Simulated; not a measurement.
# Where N_O puts its levels in the gap of ZrO2 (Pca2_1)

Charge states of N_O in ZrO2 (Pca2_1), set against the band edges. Model: a cell of 96 host atoms with 1 O taken out and 1 N put in.

Calculated with an electronic-structure code; place-levels on PBEsol runs: charge-transition levels and formation energies with image-charge correction and potential alignment at the atomic sites; PAW set soft_1.

This is a report of a sequence of runs, with most program output left out.

## Step 1: The starting structure

The cell holds 96 atoms: 32 Zr, 63 O and 1 N. Cell: a = 10.514 Å, b = 11.386 Å, c = 10.141 Å, α = 90.0°, β = 90.0°, γ = 62.5°. It derives from ZrO2 (space group Pca2_1). Nearest the centre at fractional (0.549, 0.535, 0.554): N93 at 0.00 Å, Zr79 at 2.03 Å, Zr77 at 2.15 Å, Zr4 at 2.15 Å, O91 at 2.53 Å, O42 at 2.72 Å, O90 at 2.72 Å, O48 at 2.81 Å.

Known beforehand: the electronic dielectric constant, (5.41, 5.73, 5.43), and the static one, (22.67, 29.02, 27.41), computed on the host (DFPT, PBEsol).

The cell's shortest repeat is 10.1 Å.

## Step 2: What was run first

Levels follow from differences of total energies between charge states, each relaxed by itself.

Each atom starts 0.05 Å or so off its site in a random direction. Forces are taken at one point at (¼, ¼, ¼). The cell holds 1 electron more than the neutral one, with a uniform background that keeps it neutral on the whole.

The sampling was tested on the host first: at the k-points planned (1x1x1 shifted 0.25 0.25 0.25) its energy lies 0.000 eV an atom from the dense-mesh value, under the bound of 0.02 eV set for this test; that bounds the host's error, not the defect's.

One of the inputs; charge, spin and start change from state to state.

qm1.relax/input.yaml

```yaml
crystal:
  lattice:
    - [5.25687232, 0.0, 0.0]
    - [5.25687232, 10.1001496, 0.0]
    - [0.0, 0.0, 5.07055471]
  atoms:
    - { symbol: Zr, position: [0.16486166, 0.86641349, 0.74732522] }
    - { symbol: Zr, position: [0.66486166, 0.36641349, 0.74732522] }
    - { symbol: Zr, position: [0.39768863, 0.13358651, 0.74732522] }
    - { symbol: Zr, position: [0.89768863, 0.63358651, 0.74732522] }
    - { symbol: Zr, position: [0.33513834, 0.63358651, 0.24732522] }
    - { symbol: Zr, position: [0.83513834, 0.13358651, 0.24732522] }
    - { symbol: Zr, position: [0.10231137, 0.36641349, 0.24732522] }
    - { symbol: Zr, position: [0.60231137, 0.86641349, 0.24732522] }
    - { symbol: O, position: [0.500915, 0.73094175, 0.50007719] }
    - { symbol: O, position: [1.000915, 0.23094175, 0.50007719] }
    - { symbol: O, position: [0.40211746, 0.96502243, 0.60859858] }
    - { symbol: O, position: [0.90211746, 0.46502243, 0.60859858] }
    - { symbol: O, position: [0.33216231, 0.53497757, 0.60859858] }
    - { symbol: O, position: [0.83216231, 0.03497757, 0.60859858] }
    - { symbol: O, position: [0.4627985, 0.26905825, 0.50007719] }
    - { symbol: O, position: [0.9627985, 0.76905825, 0.50007719] }
    - { symbol: O, position: [0.16783769, 0.96502243, 0.10859858] }
    - { symbol: O, position: [0.66783769, 0.46502243, 0.10859858] }
    - { symbol: O, position: [-0.000915, 0.76905825, 7.719e-05] }
    - { symbol: O, position: [0.499085, 0.26905825, 7.719e-05] }
    - { symbol: O, position: [0.09788254, 0.53497757, 0.10859858] }
    - { symbol: O, position: [0.59788254, 0.03497757, 0.10859858] }
    - { symbol: O, position: [0.0372015, 0.23094175, 7.719e-05] }
    - { symbol: O, position: [0.5372015, 0.73094175, 7.719e-05] }
  supercell: [2, 1, 2]
  defects: [{ substitution: { at: 92, symbol: "N" } }]
total_charge: -1
basis:
  ecutwfc: 420
  xc_grid: 2
hamiltonian:
  xc: pbesol
  pseudopotentials: { kind: paw, paw: { folder: soft_1 }, xc_functional: pbe }
kpoints:
  mp_grid: { grid: [1, 1, 1], shift: [0.25, 0.25, 0.25] }
scf:
  occupations: { method: fixed }
  max_iter: 100
output:
  forces: true
  charged_corrections:
    epsilon: [5.41, 5.73, 5.43]
    static_epsilon: [22.67, 29.02, 27.41]
relax:
  f_tol: 0.02
  max_steps: 80
  random_displacement: { amplitude: 0.05, seed: 165 }
checkpoint:
  write: "../qm1.relax.run"
  compress: false
  write_wavefunctions: true
  write_every: 100000
```

Started as:

```
> dft run input.yaml --threads 8 --pin off --max-ram 22609MiB --backend cpu --events-out ev --progress --plain --runs-dir out
```

The relaxed structure is kept and the sampling changed to a 2×2×2 shifted mesh.

The run of this state that the levels use, under PBEsol:

qm1.point/input.yaml

```yaml
crystal:
  checkpoint: "../qm1.relax.run"
  host: checkpoint
total_charge: -1
basis:
  ecutwfc: 420
  xc_grid: 2
hamiltonian:
  xc: pbesol
  pseudopotentials: { kind: paw, paw: { folder: soft_1 }, xc_functional: pbe }
kpoints:
  mp_grid: { grid: [2, 2, 2], shift: [0.5, 0.5, 0.5] }
scf:
  occupations: { method: fermi_dirac, width: 0.01 }
  max_iter: 100
output:
  forces: true
  eigenvalues: true
  charged_corrections:
    epsilon: [5.41, 5.73, 5.43]
    static_epsilon: [22.67, 29.02, 27.41]
    defect_position: [0.548941, 0.534978, 0.554299]
  eigenstates: { localisation: true }
  populations: true
  band_densities: [{ bands: [v1, v1] }, { bands: [c1, c1] }]
  write_density: true
  write_potential: true
  volumetric_format: npy
  elf: true
checkpoint:
  read: "../qm1.relax.run"
  write: "../qm1.point.run"
  compress: false
  write_wavefunctions: false
  write_every: 100000
```

Relaxations under PBEsol at one point at (¼, ¼, ¼); times on 8 threads of Arm Neoverse V2, shared host:

```csv
charge,moment (μB),occupations,outcome,steps,largest displacement against the far atoms (Å),time
−1,0,fixed,converged,6,0.07,97 s
0,1,fixed,converged,7,0.07,4.1 min
```

Single points under PBEsol at a 2×2×2 shifted mesh; times on 8 threads of Arm Neoverse V2, shared host:

```
charge  moment (μB)  occupations    outcome     time
    −1            0  fermi-dirac  converged  1.8 min
     0            1  fermi-dirac  converged  4.7 min
```

Distances (Å) from N93 to the nearest atoms after relaxation with PBEsol:

```
charge  moment (μB)       1.       2.       3.      4.      5.      6.
    −1            0  Zr 2.00  Zr 2.07  Zr 2.08  O 2.59  O 2.74  O 2.78
     0            1  Zr 2.10  Zr 2.18  Zr 2.19  O 2.58  O 2.66  O 2.74
```

## Step 3: Placing the levels, PBEsol

A charged cell interacts with its images and the background, and its potential has another zero than the host's. place-levels removes the first by a point-charge model, screened by the static dielectric constant since the ions have relaxed around the charge, and the second by comparing potentials at atoms far from the defect.

The host is a run of the defect-free crystal in the same cutoffs, grids and k-points, so that basis and sampling errors cancel in part in the differences. Its band edges come from a run of the primitive cell that searches the zone for them. The host is run in a cell of 24 atoms on a matching mesh. Chemical potentials are energies per atom of O (O2 molecule) and N (N2 molecule), run with the same functional and cutoff.

levels.point.yaml

```yaml
host:
  run: host.point.run
  levels_from: { run: edges.point.run }
states: [qm1.point.run, q0_M1.point.run]
geometry_from:
  qm1.point.run: qm1.relax.run
  q0_M1.point.run: q0_M1.relax.run
  host.point.run: host.relax.run
chemical_potentials:
  O:
    energy: -558.291301
    dataset: <sha256 of the dataset>
  "N":
    energy: -378.476431
    dataset: "<sha256 of the dataset>"
epsilon: [5.41, 5.73, 5.43]
static_epsilon: [22.67, 29.02, 27.41]
vertical:
  - { from: qm1.point.run, to: qm1.point_neutral.run }
```

Started as:

```
> dft place-levels levels.point.yaml -- --threads 8 --pin off --max-ram 22609MiB
```

Run time: 0.25 s. Hardware: 8 threads of Arm Neoverse V2, shared host.

Under PBEsol the gap is 3.86 eV, (0/−1) 1.03 eV.

Levels between the charges placed, in eV above the valence top:

```csv
,gap (eV),(0/−1)
PBEsol,3.86,1.03
```

Corrections by state:

```
charge  moment (μB)  image terms and alignment (eV)  band filling (eV)                                  ε used  over the lowest of its charge, as the program ranks them, band filling apart (eV)
     0          1.0                           0.000                  -                                       -                                                                              0.000
    −1          0.0                           0.065                  -  principal values (22.67, 27.41, 29.02)                                                                              0.000
```

The charged structures listed were also run neutral, and place-levels reads from each pair, by the potential or the spins, how wide the charge is by which they differ; that can be the carrier of either run.

```
charge  rms radius (Å)  spread where it is widest against the cell (Å)  wide from (Å)  reading
    −1             2.3                                            1.57           1.62   narrow
```

The neutral runs of these pairs need not share the spin of the lowest neutral state, and very wide values only mean spread over the cell.

The host's formation energy from the elements is -3.504 eV per atom; it sets how far the chemical potentials can move.

Limit set by the element alone; other compounds of these elements are not counted. Chemical potentials from the elements' reference states: O 0.00 eV, Zr -10.51 eV, N 0.00 eV. Formation energies (O-rich), with the Fermi level at the valence top and at the conduction bottom (gap 3.86 eV):

```csv
charge,at valence top (eV),at conduction bottom (eV),correction included (eV)
0,5.30,5.30,0.00
−1,6.33,2.47,0.07
```

| Fermi level (eV) | lowest formation energy (eV) |
| --- | --- |
| 0.00 | 5.30 |
| 0.35 | 5.30 |
| 0.70 | 5.30 |
| 1.05 | 5.28 |
| 1.40 | 4.92 |
| 1.75 | 4.57 |
| 2.11 | 4.22 |
| 2.46 | 3.87 |
| 2.81 | 3.52 |
| 3.16 | 3.17 |
| 3.51 | 2.82 |
| 3.86 | 2.47 |

Limit set by the element alone; other compounds of these elements are not counted. Chemical potentials from the elements' reference states: Zr 0.00 eV, O -5.26 eV, N 0.00 eV. Formation energies (Zr-rich), with the Fermi level at the valence top and at the conduction bottom (gap 3.86 eV):

| charge | at valence top (eV) | at conduction bottom (eV) | correction included (eV) |
| --- | --- | --- | --- |
| 0 | 0.04 | 0.04 | 0.00 |
| −1 | 1.07 | -2.79 | 0.07 |

```json
{"Fermi level (eV)": "0.00", "lowest formation energy (eV)": "0.04"}
{"Fermi level (eV)": "0.35", "lowest formation energy (eV)": "0.04"}
{"Fermi level (eV)": "0.70", "lowest formation energy (eV)": "0.04"}
{"Fermi level (eV)": "1.05", "lowest formation energy (eV)": "0.02"}
{"Fermi level (eV)": "1.40", "lowest formation energy (eV)": "-0.33"}
{"Fermi level (eV)": "1.75", "lowest formation energy (eV)": "-0.68"}
{"Fermi level (eV)": "2.11", "lowest formation energy (eV)": "-1.04"}
{"Fermi level (eV)": "2.46", "lowest formation energy (eV)": "-1.39"}
{"Fermi level (eV)": "2.81", "lowest formation energy (eV)": "-1.74"}
{"Fermi level (eV)": "3.16", "lowest formation energy (eV)": "-2.09"}
{"Fermi level (eV)": "3.51", "lowest formation energy (eV)": "-2.44"}
{"Fermi level (eV)": "3.86", "lowest formation energy (eV)": "-2.79"}
```

## Step 4: The same at the relaxations' own k-points

The relaxations' own energies give the levels at their sampling, for comparison.

levels.relax_mesh.yaml

```yaml
host:
  run: host.relax.run
  levels_from: { run: edges.relax.run }
states: [qm1.relax.run, q0_M1.relax.run]
chemical_potentials:
  O:
    energy: -558.291301
    dataset: <sha256 of the dataset>
  "N":
    energy: -378.476431
    dataset: "<sha256 of the dataset>"
```

Started as:

```
> dft place-levels levels.relax_mesh.yaml -- --threads 8 --pin off --max-ram 22609MiB
```

Run time: 0.1 s. Hardware: 8 threads.

Levels between neighbouring charges, in eV above the valence top:

|  | gap (eV) | (0/−1) |
| --- | --- | --- |
| one point at (¼, ¼, ¼) | 3.86 | 1.04 |
| a 2×2×2 shifted mesh | 3.86 | 1.03 |

Going from one point at (¼, ¼, ¼) to a 2×2×2 shifted mesh moves the levels that carry no band-filling term by up to 0.01 eV and formation energies against the elements by up to 0.01 eV.

## Step 5: place-levels, r2SCAN

r2SCAN on the same structure is run to see how far the result rests on the functional, though not on the errors that semilocal functionals share; the sampling changes too, to one point at (¼, ¼, ¼), so differences hold both changes.

qm1.r2scan/input.yaml

```yaml
crystal:
  checkpoint: "../qm1.relax.run"
  host: checkpoint
total_charge: -1
basis:
  ecutwfc: 500
  xc_grid: 2
hamiltonian:
  xc: r2scan
  pseudopotentials: { kind: paw, paw: { folder: soft_1 } }
kpoints:
  mp_grid: { grid: [1, 1, 1], shift: [0.25, 0.25, 0.25] }
scf:
  occupations: { method: fermi_dirac, width: 0.01 }
  max_iter: 100
output:
  forces: true
  eigenvalues: true
  charged_corrections:
    epsilon: [5.41, 5.73, 5.43]
    static_epsilon: [22.67, 29.02, 27.41]
    defect_position: [0.548941, 0.534978, 0.554299]
checkpoint:
  write: "../qm1.r2scan.run"
  compress: false
  write_wavefunctions: false
  write_every: 100000
```

Run time: 42 s. Hardware: 8 threads; peak memory 3.6 GiB.

levels.r2scan.yaml

```yaml
host:
  run: host.r2scan.run
  levels_from: { run: edges.r2scan.run }
states: [qm1.r2scan.run, q0_M1.r2scan.run]
geometry_from:
  qm1.r2scan.run: qm1.relax.run
  q0_M1.r2scan.run: q0_M1.relax.run
  host.r2scan.run: host.relax.run
chemical_potentials:
  O:
    energy: -565.989614
    dataset: <sha256 of the dataset>
  "N":
    energy: -384.814403
    dataset: "<sha256 of the dataset>"
```

Started as:

```
> dft place-levels levels.r2scan.yaml -- --threads 8 --pin off --max-ram 22609MiB
```

The job ended after 0.16 s (8 threads).

Under r2SCAN the gap is 4.44 eV, (0/−1) 1.49 eV.

## Step 6: The ladder

Levels between neighbouring charges, in eV above each run's own valence top:

```csv
,gap (eV),(0/−1),CPU time a state at this stage (restarts are quicker than cold starts)
"PBEsol, 2×2×2 shifted mesh",3.86,1.03,24 min
"r2SCAN on PBEsol structures, (¼, ¼, ¼)",4.44,1.49,9.5 min
```

## Step 7: Outcome

- gap of the host: 3.86 eV (PBEsol)
- level (0/minus 1): 1.03 eV above the valence top
- lowest of the charges placed, just above the valence top (0.02 eV): 0
- lowest of the charges placed, just below the conduction bottom (0.02 eV): −1
- lowest formation energy at mid-gap of the charges run, O-rich: 4.40 eV
- lowest formation energy at mid-gap of the charges run, Zr-rich: -0.86 eV

In words: Of the charges placed (−1 and 0), the lowest changes at 1.03 eV (0/−1) above the valence top, in a gap of 3.86 eV. Charges above 0 and below −1 were not placed, so these runs say nothing of levels that involve them. States placed: 0 at 1 μB; −1 at 0 μB. Other spin states or structures, where not listed, weren't placed. N is taken at its element; compounds, which aren't counted here, bound the chemical potentials and would shift these formation energies. Going from one point at (¼, ¼, ¼) to a 2×2×2 shifted mesh moves the levels that carry no band-filling term by up to 0.01 eV and formation energies against the elements by up to 0.01 eV. Keep in mind: PBEsol makes the gap too small and tends to spread out bound carriers; where a gas molecule sets a chemical potential or the host's formation energy, its binding is uncorrected.

[Logs are printed without paths, hosts, clocks, repeated set-up lines and the standing remarks that a program may print on its own settings, such as how far it seeks lower states.]

[Hosts, paths, dates, database ids (printed as entryN), source tags and the programs' standing remarks are cut or masked in the printed files.]

[Where a table of states has a column of steps, it counts the stored structures, which are thinned; the runs took as many ionic steps or more.]

[A defect's name tells the site on which it was built; relaxed atoms can leave that site.]

[For some hosts the program warned that the k-mesh of the response run may be too coarse for force constants and the static dielectric constant; such warnings are not shown here.]
